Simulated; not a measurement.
Records of electronic-structure calculations.

```
Tc of MoP2 (Cmc2_1) from its phonons
1.0
     1.56186   -5.57223    0.00000
     1.56186    5.57223    0.00000
     0.00000    0.00000    4.95124
Mo P
2 4
Direct
  0.90667 0.09333 0.49769
  0.09333 0.90667 0.99769
  0.56992 0.43008 0.37989
  0.43008 0.56992 0.87989
  0.29674 0.70326 0.19742
  0.70326 0.29674 0.69742
# method: DFT PBEsol, scalar-relativistic, plane waves, PAW; PAW set soft_1
# program: unnamed code
# settings of one run: cutoff 420 eV, 12×12×9 k-mesh, Methfessel-Paxton occupations, smearing width 0.2 eV, 20×20×12 scattering mesh, 4×4×3 q-mesh, PAW set soft 1
# cost: 7 runs, 11 min in all on 1 × NVIDIA GB200 with 16 threads of Arm Neoverse V2, shared host (the runs of this entry)
# notes: The program’s warnings: phonon interpolation lacks quadrupole term. The resistivity is not converged: the component that moves most changes by 13 % between the two finest meshes at 300 K. By the run’s own test λ is not converged in the fine mesh: it moves by 6 % between the two finest, and by up to 25 % in the other runs. The run’s transport test calls it not converged in the mesh; ρ(300 K) moves by 13 % in the component that moves most. In 2 of the runs shown, the last among them, the self-energy step met imaginary modes and the program fell back to plain Fourier phonons, a sign of a lattice near an instability that the q mesh may not hold. [rest of the remark cut]
# meshes: q 4×4×3, k 12×12×9, scattering 20×20×12
# coupling constant λ: 0.173
# log mean phonon energy ħω_log: 29.3 meV
```

```
Al2Cu (I4/mcm): phonon-mediated transition temperature
1.0
    -3.04145    3.04145    2.41636
     3.04145   -3.04145    2.41636
     3.04145    3.04145   -2.41636
Al Cu
4 2
Direct
  0.65757 0.15757 0.81514
  0.15757 0.34243 0.50000
  0.34243 0.84243 0.18486
  0.84243 0.65757 0.50000
  0.25000 0.25000 0.00000
  0.75000 0.75000 0.00000
# method: DFT PBE, scalar-relativistic, plane waves, PAW; PAW set soft_1
# program: unnamed code
# settings of one run: cutoff 420 eV, 8×8×8 k-mesh, Methfessel-Paxton occupations, smearing width 0.2 eV, 16×16×16 scattering mesh, 4×4×4 q-mesh, PAW set soft 1
# cost: 6 runs, 11 min in all on 1 × NVIDIA GB200 with 16 threads of Arm Neoverse V2, shared host (the runs of this entry)
# notes: The program’s warnings: image ties in doubt and phonon interpolation lacks quadrupole term. By the run’s own test λ is not converged in the fine mesh: it moves by 3 % between the two finest, and by up to 35 % in the other runs. The run’s transport test calls it not converged in the mesh; ρ(300 K) moves by 7 % in the component that moves most. μ* is a typed number, phonons are harmonic, and spin fluctuations are left out; at μ* = 0.13 McMillan’s formula turns 1 % in λ into about 7.8 % in Tc.
# meshes: q 4×4×4, k 8×8×8, scattering 16×16×16
# coupling constant λ: 0.399
# log mean phonon energy ħω_log: 20.3 meV
# Allen–Dynes Tc at μ* = 0.1: 0.983 K
# Allen–Dynes Tc at μ* = 0.13: 0.423 K
# anisotropic Eliashberg Tc at μ* = 0.1: 0.976 K
# anisotropic Eliashberg Tc at μ* = 0.13: 0.445 K
```

[Logs are printed without paths, hosts, clocks, repeated set-up lines and the standing remarks that a program may print on its own settings, such as how far it seeks lower states.]

[Hosts, paths, dates, database ids (printed as entryN), source tags and the programs' standing remarks are cut or masked in the printed files.]
